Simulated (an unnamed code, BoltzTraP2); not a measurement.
# Carriers in WN2, part 2 of 4

How do electrons and holes move in WN2? Find the band edges, their curvature and the transport coefficients against doping.

unnamed code; DFT LDA, scalar-relativistic, plane waves, PAW.

So far, gap on the ground-state mesh (eV): step 2 (a first look on a coarse mesh) 1.25; step 3 (relaxing cell and atoms) 1.26. The relaxed cell has a = 2.878, c = 3.868 Å (conventional setting).

### Step 4. Relaxing the structure

Gaps and masses hang on the geometry, which is therefore relaxed at this level first.

input.yaml reads:

```yaml
crystal:
  lattice:
    - [2.8782029749, 0.0, 0.0]
    - [-1.4391014875, 2.4925968936, 0.0]
    - [0.0, 0.0, 3.8684188981]
  atoms:
    - { symbol: W, position: [0.6666666667, 0.3333333333, 0.5] }
    - { symbol: "N", position: [0.0, 0.0, 0.8195152204] }
    - { symbol: "N", position: [0.0, 0.0, 0.1804847796] }
kpoints:
  mp_grid: { grid: [12, 12, 8] }
hamiltonian:
  xc: lda
scf:
  occupations: { method: gaussian, width: 0.02 }
output:
  forces: true
  stress: true
  eigenvalues: true
  write_density: true
  write_potential: true
  elf: true
  volumetric_format: npy
relax:
  adjacent_minimum: "off"
  f_tol: 0.005
  max_steps: 80
  cell: { stress_tol: 0.05 }
```

Run with:

```sh
$ dft run input.yaml --threads 2 --pin off --max-ram 5120MiB --backend cpu --events-out ev --progress --plain --runs-dir out
```

Numbers of over 12 decimals in the logs are rounded to 6 here.

The program printed:

```text
[...]
Crystal: 3 atoms, lattice volume = 27.753 Å³
Basis set: ecut = 420 eV, 529 PW (Γ)
Bands: 16, of which v1, the nominal top of the filled ones, is band 12 counted from 1 (11 counted from 0)
Symmetry: 12 space group operations
[...]
k-points: 95 of 1152 (time reversal used)
[...]
SCF iter   1: F=—  HF=-10879.216837 eV  |F-HF|=—  |Δ(HF+E_count)|=         —  Δρ=1.99e-2  dr2=1.04e-1  ethr=1.77e-3  ⟨swp⟩=6.1  Hψ=8133  notcnv=0
[...]
SCF iter   6: F=-10879.195642 eV  HF=-10879.195642 eV  |F-HF|=8.00e-9  |Δ(HF+E_count)|=   2.14e-8  Δρ=7.22e-6  dr2=1.02e-8  ethr=4.17e-10  ⟨swp⟩=10.4  Hψ=11288  notcnv=0
SCF 1 converged in 6 iterations: F = -10879.195642 eV  dr2 = 1.02e-8
[...]
relax step   1: F+E_penalty+E_count = -10879.19564173 eV  Δ(F+E_penalty+E_count) = +0.000e0 eV  max|allowed force component| = 1.320e-4 eV/Å  Δτ_max = 0.0000 Å  P = -0.246 GPa  Ω = 27.753 Å³  (6 SCF iters, dr2 threshold 1.00e-7 eV, accepted)
Crystal: 3 atoms, lattice volume = 27.736 Å³
[...]
SCF iter   6: F=-10879.195738 eV  HF=-10879.195738 eV  |F-HF|=0.00e0  |Δ(HF+E_count)|=  1.82e-12  Δρ=2.36e-8  dr2=6.66e-14  ethr=1.00e-12  ⟨swp⟩=4.9  Hψ=6836  notcnv=0
SCF 2 converged in 6 iterations: F = -10879.195738 eV  dr2 = 6.66e-14
relax step   2: F+E_penalty+E_count = -10879.19573791 eV  Δ(F+E_penalty+E_count) = -9.618e-5 eV  max|allowed force component| = 5.794e-3 eV/Å  Δτ_max = 0.0001 Å  P = +0.027 GPa  Ω = 27.736 Å³  energy of the carried Pulay correction = +8.290e-5 eV  (6 SCF iters, dr2 threshold 3.00e-7 eV, accepted)
Crystal: 3 atoms, lattice volume = 27.737 Å³
[...]
SCF iter   7: F=-10879.195735 eV  HF=-10879.195735 eV  |F-HF|=5.46e-12  |Δ(HF+E_count)|=  5.46e-12  Δρ=1.79e-9  dr2=1.33e-15  ethr=1.00e-12  ⟨swp⟩=3.5  Hψ=5390  notcnv=0
SCF 3 converged in 7 iterations: F = -10879.195735 eV  dr2 = 1.33e-15
relax step   3: F+E_penalty+E_count = -10879.19573498 eV  Δ(F+E_penalty+E_count) = +2.926e-6 eV  max|allowed force component| = 2.867e-3 eV/Å  Δτ_max = 0.0001 Å  P = +0.001 GPa  Ω = 27.737 Å³  energy of the carried Pulay correction = +7.941e-5 eV  (7 SCF iters, accepted)
[...]
SCF iter   1: F=—  HF=-10879.195710 eV  |F-HF|=—  |Δ(HF+E_count)|=         —  Δρ=2.54e-6  dr2=8.26e-10  ethr=1.49e-7  ⟨swp⟩=3.7  Hψ=11860  notcnv=0
eigensolver tolerance schedule: the retry pair's looser diagonalisation over-reported the residual by 43338.21 of it (diagonalisation noise at an unbounded share of the residual, at the tolerance the schedule requests for it); recorded, not acted on — ethr = c·dr2/N_el stays at c = 1.0e-1
SCF iter   2: F=—  HF=-10879.195709 eV  |F-HF|=—  |Δ(HF+E_count)|=   1.28e-6  Δρ=1.35e-6  dr2=2.94e-10  ethr=3.44e-12  ⟨swp⟩=4.0  Hψ=4152  notcnv=0
[...]
SCF iter   8: F=-10879.195709 eV  HF=-10879.195709 eV  |F-HF|=1.82e-12  |Δ(HF+E_count)|=  3.64e-12  Δρ=2.98e-9  dr2=1.57e-15  ethr=1.00e-12  ⟨swp⟩=3.5  Hψ=5230  notcnv=0
SCF 4 converged in 8 iterations: F = -10879.195709 eV  dr2 = 1.57e-15
relax step   4: F+E_penalty+E_count = -10879.19570881 eV  Δ(F+E_penalty+E_count) = +2.617e-5 eV  max|allowed force component| = 2.857e-3 eV/Å  Δτ_max = 0.0000 Å  P = -0.003 GPa  Ω = 27.737 Å³  stress off target by 2.39e-2 GPa  SCF on the basis re-selected at this cell (its energy is not comparable with the rows above)  (8 SCF iters)
[...]
SCF converged after 8 iterations
Free energy (F): -10879.195709 eV
[...]
Internal energy: -10879.195709 eV  (E = F + TS)
E sigma→0 (E₀):  -10879.195709 eV
Fermi energy:    18.795561 eV
[...]
--- Forces (eV/Å), atoms counted from 1 ---
  atom   1  W      0.00000000     0.00000000     0.00000000
  atom   2  N      0.00000000     0.00000000     0.00285725
  atom   3  N      0.00000000     0.00000000    -0.00285725
  max |Σ_I F_I| component: 7.77e-16 eV/Å
--- Stress (GPa, compression-positive) ---
        0.007771       0.000000       0.000000
        0.000000       0.007771       0.000000
        0.000000       0.000000      -0.023858
  P = ⅓ Tr σ = -0.0028 GPa (-0.028 kbar)
--- Band table (eV; the first three rows and the last of 95) ---
  k-point 0: bands = [... 8 lower, 11.8595, 15.9927, 15.9927, 16.8158, 19.4284, 19.4284, 21.7960, 22.5384]
  k-point 1: bands = [... 8 lower, 11.9468, 15.6300, 15.6300, 16.6961, 19.7676, 19.7676, 21.8558, 22.4916]
  k-point 2: bands = [... 8 lower, 12.2037, 14.8761, 14.8761, 16.2418, 20.3385, 20.3385, 22.1239, 22.4936]
  k-point 94: bands = [... 8 lower, 11.7628, 14.2792, 14.4042, 18.1664, 19.9309, 20.0729, 22.5256, 24.0445]
--- Relaxed structure (3 steps of the walk, 3 accepted, 1 SCFs on fresh bases) ---
[...]
cell:  # Å, volume = 27.7374 Å³
    - [2.877819, 2.886376076704201e-11, 0.0]
    - [-1.438909, 2.492264, 0.0]
    - [0.0, 0.0, 3.867299]
  atoms:
    - { symbol: W, position: [0.666667, 0.333333, 0.500000] }
    - { symbol: N, position: [-2.467162277070449e-17, 0, 0.819501] }
    - { symbol: N, position: [-2.467162277070449e-17, 0, 0.180499] }
```

Elapsed: 9.3 s, on 2 threads of Arm Neoverse V2, shared host; peak memory 0.34 GiB; 18 s of CPU time.

Little changed from the start: no atom moved by 0.005 Å and no cell edge by 0.1 %.

Numbers from this step:

- free energy: -10879.1957 eV
- pressure: -0.002772 GPa
- energy per atom: -3626.3986 eV
- volume per atom: 9.246 Å³
- CBM k: 0.25, 0.25, -0.5
- gap on the ground-state mesh: 1.259 eV
- direct gap on the ground-state mesh: 1.750 eV

Electrostatic potential energy in the ac plane at fractional y = 0.000, with atoms of N within 0.2 Å of it. With pseudopotentials it is smooth inside the atoms' cores, unlike the true potential.

Values in eV, 18 rows by 15 columns, each cell a mean:
```
-26 -20  -7   9  17  19  20  20  20  20  19  17   9  -7 -20
-49 -43 -25  -2  15  19  20  20  20  20  19  15  -2 -25 -43
-54 -54 -34  -8  12  18  19  19  19  19  18  12  -8 -34 -54
-52 -49 -30  -6  12  16  17  17  17  17  16  12  -6 -30 -49
-38 -31 -16   3  13  14  14  13  13  14  14  13   3 -16 -31
-11  -7   2  11  12  11   8   7   7   8  11  12  11   2  -7
  9  10  12  12  10   6   1  -2  -2   1   6  10  12  12  10
 14  14  14  12   8   2  -5  -9  -9  -5   1   8  12  14  14
 15  15  14  11   6  -1  -8 -12 -12  -8  -1   6  11  14  15
 15  14  14  12   8   1  -6 -10 -10  -6   1   8  12  14  14
 10  11  13  12  10   6   1  -3  -3   1   6  10  12  13  11
 -9  -5   4  11  12  10   8   6   6   8  10  12  11   4  -5
-36 -29 -14   4  13  14  13  12  12  13  14  13   4 -14 -29
-52 -48 -29  -6  12  16  17  16  16  17  16  12  -6 -29 -48
-54 -54 -34  -9  12  18  19  19  19  19  18  12  -9 -34 -54
-50 -44 -26  -3  14  18  20  20  20  20  18  14  -3 -26 -44
-28 -23  -9   8  17  19  20  20  20  20  19  17   8  -9 -23
-11  -6   6  14  17  20  20  20  20  20  20  17  14   6  -6
```
Columns run along a (2.9 Å; values clipped at the 3rd and 97th percentile), rows up along c (3.9 Å). Atoms in or near the plane, at fractional coordinates: N at (0.00, 0.82), N at (0.00, 0.18).

Valence density in the ac plane at fractional y = 0.000, with atoms of N within 0.2 Å of it. It is the smooth field of the valence electrons, not physical close to the nuclei.

Values in e/Å³, 18 rows by 15 columns, each cell a mean:
```
2.6 2.3 1.6 0.9 0.5 0.2 0.1 0.1 0.1 0.1 0.2 0.5 0.9 1.6 2.3
3.1 3.0 2.3 1.3 0.6 0.3 0.2 0.1 0.1 0.2 0.3 0.6 1.3 2.3 3.0
3.4 3.6 3.0 1.7 0.8 0.4 0.2 0.2 0.2 0.2 0.4 0.8 1.7 3.0 3.6
3.5 3.6 3.0 1.7 0.9 0.5 0.3 0.2 0.2 0.3 0.5 0.9 1.7 3.0 3.6
2.9 2.8 2.2 1.4 0.8 0.5 0.4 0.3 0.3 0.4 0.5 0.8 1.4 2.2 2.8
1.7 1.6 1.3 0.9 0.7 0.5 0.5 0.5 0.5 0.5 0.5 0.7 0.9 1.3 1.6
0.8 0.8 0.7 0.6 0.6 0.6 0.7 0.8 0.8 0.7 0.6 0.6 0.6 0.7 0.8
0.4 0.4 0.4 0.5 0.5 0.7 1.0 1.2 1.2 1.0 0.7 0.5 0.5 0.4 0.4
0.3 0.3 0.3 0.4 0.5 0.8 1.2 1.5 1.5 1.2 0.8 0.5 0.4 0.3 0.3
0.4 0.4 0.4 0.4 0.5 0.7 1.0 1.3 1.3 1.0 0.7 0.5 0.4 0.4 0.4
0.8 0.7 0.7 0.6 0.6 0.6 0.7 0.8 0.8 0.7 0.6 0.6 0.6 0.7 0.7
1.6 1.5 1.2 0.9 0.6 0.5 0.5 0.5 0.5 0.5 0.5 0.6 0.9 1.2 1.5
2.8 2.7 2.1 1.3 0.8 0.5 0.4 0.3 0.3 0.4 0.5 0.8 1.3 2.1 2.7
3.5 3.6 2.9 1.7 0.9 0.5 0.3 0.2 0.2 0.3 0.5 0.9 1.7 2.9 3.6
3.4 3.6 3.0 1.7 0.8 0.4 0.3 0.2 0.2 0.3 0.4 0.8 1.7 3.0 3.6
3.1 3.1 2.4 1.3 0.7 0.3 0.2 0.1 0.1 0.2 0.3 0.7 1.3 2.4 3.1
2.7 2.4 1.6 0.9 0.5 0.2 0.1 0.1 0.1 0.1 0.2 0.5 0.9 1.6 2.4
2.2 1.9 1.3 0.7 0.4 0.2 0.1 0.1 0.1 0.1 0.2 0.4 0.7 1.3 1.9
```
Columns run along a (2.9 Å), rows up along c (3.9 Å). Atoms in or near the plane, at fractional coordinates: N at (0.00, 0.82), N at (0.00, 0.18).

ELF in the ac plane at fractional y = 0.000, with atoms of N within 0.2 Å of it. It is the smooth field of the valence electrons, not physical close to the nuclei.

Ten even steps from '0' (0.03) to '9' (0.86):
```
887642000024678
347764100146774
026986311368962
027997311379972
358996211269985
679973100137997
777642111124677
554321233212345
121112455421112
111113566531111
121112455421112
554321233212345
777642111124677
679973100137997
358996211269985
027997311379972
026986311368962
347764100146774
887642000024678
997531000013579
```
Columns run along a (2.9 Å), rows up along c (3.9 Å). Atoms in or near the plane, at fractional coordinates: N at (0.00, 0.82), N at (0.00, 0.18).

### Step 5. Tight relaxation

The runs that follow take small differences, which need a base closer to rest than an ordinary relaxation gives.

input.yaml reads:

```yaml
crystal:
  lattice:
    - [2.8778185699, 0.0, 0.0]
    - [-1.438909285, 2.492263989, 0.0]
    - [0.0, 0.0, 3.8672993846]
  atoms:
    - { symbol: W, position: [0.6666666667, 0.3333333333, 0.5] }
    - { symbol: "N", position: [0.0, 0.0, 0.8195014439] }
    - { symbol: "N", position: [0.0, 0.0, 0.1804985561] }
kpoints:
  mp_grid: { grid: [12, 12, 8] }
hamiltonian:
  xc: lda
scf:
  occupations: { method: fixed }
output:
  forces: true
  stress: true
  eigenvalues: true
relax:
  adjacent_minimum: "off"
  f_tol: 0.001
  max_steps: 60
  cell: { stress_tol: 0.01 }
```

The program printed:

```text
[...]
Crystal: 3 atoms, lattice volume = 27.737 Å³
Basis set: ecut = 420 eV, 529 PW (Γ)
Bands: 16, of which v1, the nominal top of the filled ones, is band 12 counted from 1 (11 counted from 0)
Symmetry: 12 space group operations
[...]
k-points: 95 of 1152 (time reversal used)
[...]
--- Relaxed structure (6 steps of the walk, 4 accepted, 2 SCFs on fresh bases) ---
[...]
cell:  # Å, volume = 27.7371 Å³
    - [2.877829, 2.8867654402425083e-11, 0.0]
    - [-1.438914, 2.492273, 0.0]
    - [0.0, 0.0, 3.867240]
  atoms:
    - { symbol: W, position: [0.666667, 0.333333, 0.500000] }
    - { symbol: N, position: [-2.4671622770704488e-17, 0, 0.819512] }
    - { symbol: N, position: [-2.4671622770704488e-17, 0, 0.180488] }
[key lines of the parts left out:]
SCF converged after 5 iterations
Free energy (F): -10879.195706 eV
Fermi energy:    18.166896 eV
P = ⅓ Tr σ = 0.0006 GPa (0.006 kbar)
```

The job ended after 16 s (2 threads; peak memory 0.34 GiB; 32 s of CPU time).

Little changed from the start: no atom moved by 0.005 Å and no cell edge by 0.1 %.

This step gave:

```yaml
pressure: 6.42e-4 GPa
```

### Step 6. Band mesh and path

A mesh of 24×24×14 points at fixed density shows where the extrema lie and feeds the interpolation.

input.yaml reads:

```yaml
crystal:
  lattice:
    - [2.8778287656, 0.0, 0.0]
    - [-1.4389143828, 2.4922728187, 0.0]
    - [0.0, 0.0, 3.8672404181]
  atoms:
    - { symbol: W, position: [0.6666666667, 0.3333333333, 0.5] }
    - { symbol: "N", position: [0.0, 0.0, 0.8195116469] }
    - { symbol: "N", position: [0.0, 0.0, 0.1804883531] }
kpoints:
  mp_grid: { grid: [12, 12, 8] }
  band_path:
    path:
      - [[0.0, 0.0, 0.0], [0.5, 0.0, 0.0], [0.33333333, 0.33333333, 0.0], [0.0, 0.0, 0.0], [0.0, 0.0, 0.5], [0.5, 0.0, 0.5], [0.33333333, 0.33333333, 0.5], [0.0, 0.0, 0.5]]
      - [[0.5, 0.0, 0.5], [0.5, 0.0, 0.0]]
      - [[0.33333333, 0.33333333, 0.5], [0.33333333, 0.33333333, 0.0]]
    npoints: 8
hamiltonian:
  xc: lda
scf:
  occupations: { method: gaussian, width: 0.01 }
  n_extra_bands: 9
output:
  eigenvalues: true
  boltztrap: { nscf_kmesh: [24, 24, 14] }
checkpoint:
  read: start.run
  write: ck
  compress: false
  write_wavefunctions: false
  write_every: 100000
```

The program printed:

```text
[...]
Crystal: 3 atoms, lattice volume = 27.737 Å³
Basis set: ecut = 420 eV, 529 PW (Γ)
Bands: 21, of which v1, the nominal top of the filled ones, is band 12 counted from 1 (11 counted from 0)
Symmetry: 12 space group operations
[...]
k-points: 95 of 1152 (time reversal used)
[...]
SCF iter   6: F=-10879.195706 eV  HF=-10879.195706 eV  |F-HF|=1.82e-12  |Δ(HF+E_count)|=    0.00e0  Δρ=1.14e-7  dr2=2.42e-12  ethr=1.00e-12  ⟨swp⟩=1.0  Hψ=4370  notcnv=0
SCF 1 converged in 6 iterations: F = -10879.195706 eV  dr2 = 2.42e-12
[...]
NSCF: frozen V_eff on 75 k-points
[...]
SCF converged after 6 iterations
Free energy (F): -10879.195706 eV
[...]
Internal energy: -10879.195706 eV  (E = F + TS)
E sigma→0 (E₀):  -10879.195706 eV
Fermi energy:    18.796330 eV
[...]
--- Band table (eV; the first three rows and the last of 95) ---
  k-point 0: bands = [... 8 lower, 11.8595, 15.9933, 15.9933, 16.8155, 19.4282, 19.4282, 21.7962, 22.5388, ... 5 higher]
  k-point 1: bands = [... 8 lower, 11.9468, 15.6305, 15.6305, 16.6959, 19.7674, 19.7674, 21.8559, 22.4920, ... 5 higher]
  k-point 2: bands = [... 8 lower, 12.2037, 14.8764, 14.8764, 16.2419, 20.3385, 20.3385, 22.1240, 22.4940, ... 5 higher]
  k-point 94: bands = [... 8 lower, 11.7624, 14.2798, 14.4047, 18.1669, 19.9319, 20.0732, 22.5254, 24.0445, ... 5 higher]
```

Wall time 11 s (2 threads); peak memory 0.36 GiB; 23 s of CPU time.

The electronic bands at the labelled points (eV, zero at the Fermi level of the run; v1 is the highest filled band, c1 the lowest empty one):

| point | v3 | v2 | v1 | c1 | c2 | c3 | c4 |
| --- | --- | --- | --- | --- | --- | --- | --- |
| Γ | -2.80 | -2.80 | -1.98 | 0.63 | 0.63 | 3.00 | 3.74 |
| halfway | -3.90 | -3.23 | -3.15 | 1.25 | 1.51 | 3.99 | 5.48 |
| M | -4.70 | -3.85 | -3.04 | 2.67 | 2.91 | 5.02 | 6.93 |
| halfway | -6.18 | -2.69 | -2.21 | 1.61 | 3.81 | 4.61 | 7.27 |
| K | -6.88 | -2.14 | -1.41 | 0.69 | 4.32 | 4.36 | 7.56 |
| halfway | -4.80 | -3.27 | -2.56 | 1.32 | 2.00 | 3.94 | 5.96 |
| Γ | -2.80 | -2.80 | -1.98 | 0.63 | 0.63 | 3.00 | 3.74 |
| halfway | -3.92 | -3.92 | -2.55 | 1.54 | 1.54 | 3.33 | 3.70 |
| A | -5.16 | -5.16 | -4.03 | 1.87 | 1.87 | 4.07 | 4.07 |
| halfway | -6.41 | -3.61 | -2.75 | 2.04 | 2.72 | 3.15 | 3.68 |
| L | -6.28 | -2.73 | -1.68 | 3.38 | 3.40 | 3.61 | 4.12 |
| halfway | -5.82 | -3.10 | -1.32 | 1.53 | 2.79 | 3.85 | 4.46 |
| H | -4.52 | -4.39 | -0.63 | 1.14 | 1.28 | 3.73 | 5.25 |
| halfway | -6.30 | -3.37 | -2.40 | 1.51 | 2.94 | 3.52 | 3.76 |
| A | -5.16 | -5.16 | -4.03 | 1.87 | 1.87 | 4.07 | 4.07 |
| jump to L | -6.28 | -2.73 | -1.68 | 3.38 | 3.40 | 3.61 | 4.12 |
| halfway | -4.59 | -2.98 | -2.96 | 3.01 | 3.02 | 4.43 | 5.69 |
| M | -4.70 | -3.85 | -3.04 | 2.67 | 2.91 | 5.02 | 6.93 |
| jump to H | -4.52 | -4.39 | -0.63 | 1.14 | 1.28 | 3.73 | 5.25 |
| halfway | -5.26 | -2.76 | -1.65 | 0.96 | 2.43 | 5.17 | 5.68 |
| K | -6.88 | -2.14 | -1.41 | 0.69 | 4.32 | 4.36 | 7.56 |

The electronic bands as a text plot (rows in eV, shown from -6.9 to 3.7 only):

```
    3.5 |+       +     +    +  ++   +  ++++     +++     +      +
    3.0 |       +            +++      ++  ++      ++++  ++++
    2.6 |      ++       +            ++  +  +      +++     +  +
    2.1 |     +  +       +         ++++ +  + + +   ++++
    1.7 |   ++    +     +       ++++   +    +     +    +     +
    1.3 |  ++      +   + ++    +              +             ++
    0.8 |+++        +++   +++++              + +++            +++
    0.4 |
   -0.1 |
   -0.5 |                                     *
   -0.9 |                                    * *            **
   -1.4 |           ***                    **   *               *
   -1.8 |          *   *     **          **                   **
   -2.3 |**       * *** *   *  *       **        **     *       *
   -2.7 |***      **   * ******       *  **     **      *     *
   -3.1 | ********      *** *   *    * *   **      **    ***
   -3.6 |  * ***           *   * *  * *      * *  *  *    *
   -4.0 |   **  *         *       ** *             ** **   * *
   -4.5 |     **                *             *      *   *****
   -4.9 |       *        *       * **                 *
   -5.3 |        *                **         * *      ***     *
   -5.8 |               *           *       *   *    *
   -6.2 |         *    *             **  ***     ****          *
   -6.7 |          ****                **                       *
         Γ      M   K        Γ    A       L   H       A|L  M|H  K
```

The path shows an indirect gap of 1.26 eV (valence top at H, conduction bottom between H and A). The least direct gap is 1.55 eV.

### Step 7. Locating the extrema

An extremum need not lie on a mesh point. Small steps around each candidate give slope and curvature, and a Newton step moves towards the true extremum.

input.yaml, the sections that differ from step 6:

```yaml
kpoints:
  mp_grid: { grid: [12, 12, 8] }
output:
  eigenvalues: true
  eigenstates:
    kpoints:
      - [0.25, 0.25, -0.5]
      - [0.274056261, 0.237971869, -0.5]
      - [0.25, 0.270833333, -0.5]
      - [0.25, 0.25, -0.467673078]
      - [0.267010345, 0.256226219, -0.5]
      - [0.267010345, 0.226763436, -0.5]
      - [0.267010345, 0.241494827, -0.477141414]
      - [0.267010345, 0.241494827, -0.522858586]
      - [0.25, 0.264731391, -0.477141414]
      - [0.25, 0.264731391, -0.522858586]
      - [0.225943739, 0.262028131, -0.5]
      - [0.25, 0.229166667, -0.5]
      - [0.25, 0.25, -0.532326922]
      - [0.232989655, 0.243773781, -0.5]
      - [0.232989655, 0.273236564, -0.5]
      - [0.232989655, 0.258505173, -0.522858586]
      - [0.232989655, 0.258505173, -0.477141414]
      - [0.25, 0.235268609, -0.522858586]
      - [0.25, 0.235268609, -0.477141414]
# crystal, hamiltonian, scf, checkpoint: as in step 6
```

The program printed:

```text
[...]
Crystal: 3 atoms, lattice volume = 27.737 Å³
Basis set: ecut = 420 eV, 529 PW (Γ)
Bands: 21, of which v1, the nominal top of the filled ones, is band 12 counted from 1 (11 counted from 0)
Symmetry: 12 space group operations
[...]
k-points: 95 of 1152 (time reversal used)
[...]
SCF iter   6: F=-10879.195706 eV  HF=-10879.195706 eV  |F-HF|=1.82e-12  |Δ(HF+E_count)|=    0.00e0  Δρ=1.14e-7  dr2=2.42e-12  ethr=1.00e-12  ⟨swp⟩=1.0  Hψ=4370  notcnv=0
SCF 1 converged in 6 iterations: F = -10879.195706 eV  dr2 = 2.42e-12
[...]
SCF converged after 6 iterations
Free energy (F): -10879.195706 eV
[...]
Internal energy: -10879.195706 eV  (E = F + TS)
E sigma→0 (E₀):  -10879.195706 eV
Fermi energy:    18.796330 eV
[...]
--- Band table (eV; the first three rows and the last of 95) ---
  k-point 0: bands = [... 8 lower, 11.8595, 15.9933, 15.9933, 16.8155, 19.4282, 19.4282, 21.7962, 22.5388, ... 5 higher]
  k-point 1: bands = [... 8 lower, 11.9468, 15.6305, 15.6305, 16.6959, 19.7674, 19.7674, 21.8559, 22.4920, ... 5 higher]
  k-point 2: bands = [... 8 lower, 12.2037, 14.8764, 14.8764, 16.2419, 20.3385, 20.3385, 22.1240, 22.4940, ... 5 higher]
  k-point 94: bands = [... 8 lower, 11.7624, 14.2798, 14.4047, 18.1669, 19.9319, 20.0732, 22.5254, 24.0445, ... 5 higher]
```

The job ended after 2.9 s (2 threads; peak memory 0.33 GiB).

(Part 2 of 4 ends here.)

[Launcher and loader lines and one remark on files are left out of these logs.]

[Logs are printed without paths, hosts, clocks, repeated set-up lines and the standing remarks that a program may print on its own settings, such as how far it seeks lower states.]

[Hosts, paths, dates, database ids (printed as entryN), source tags and the programs' standing remarks are cut or masked in the printed files.]
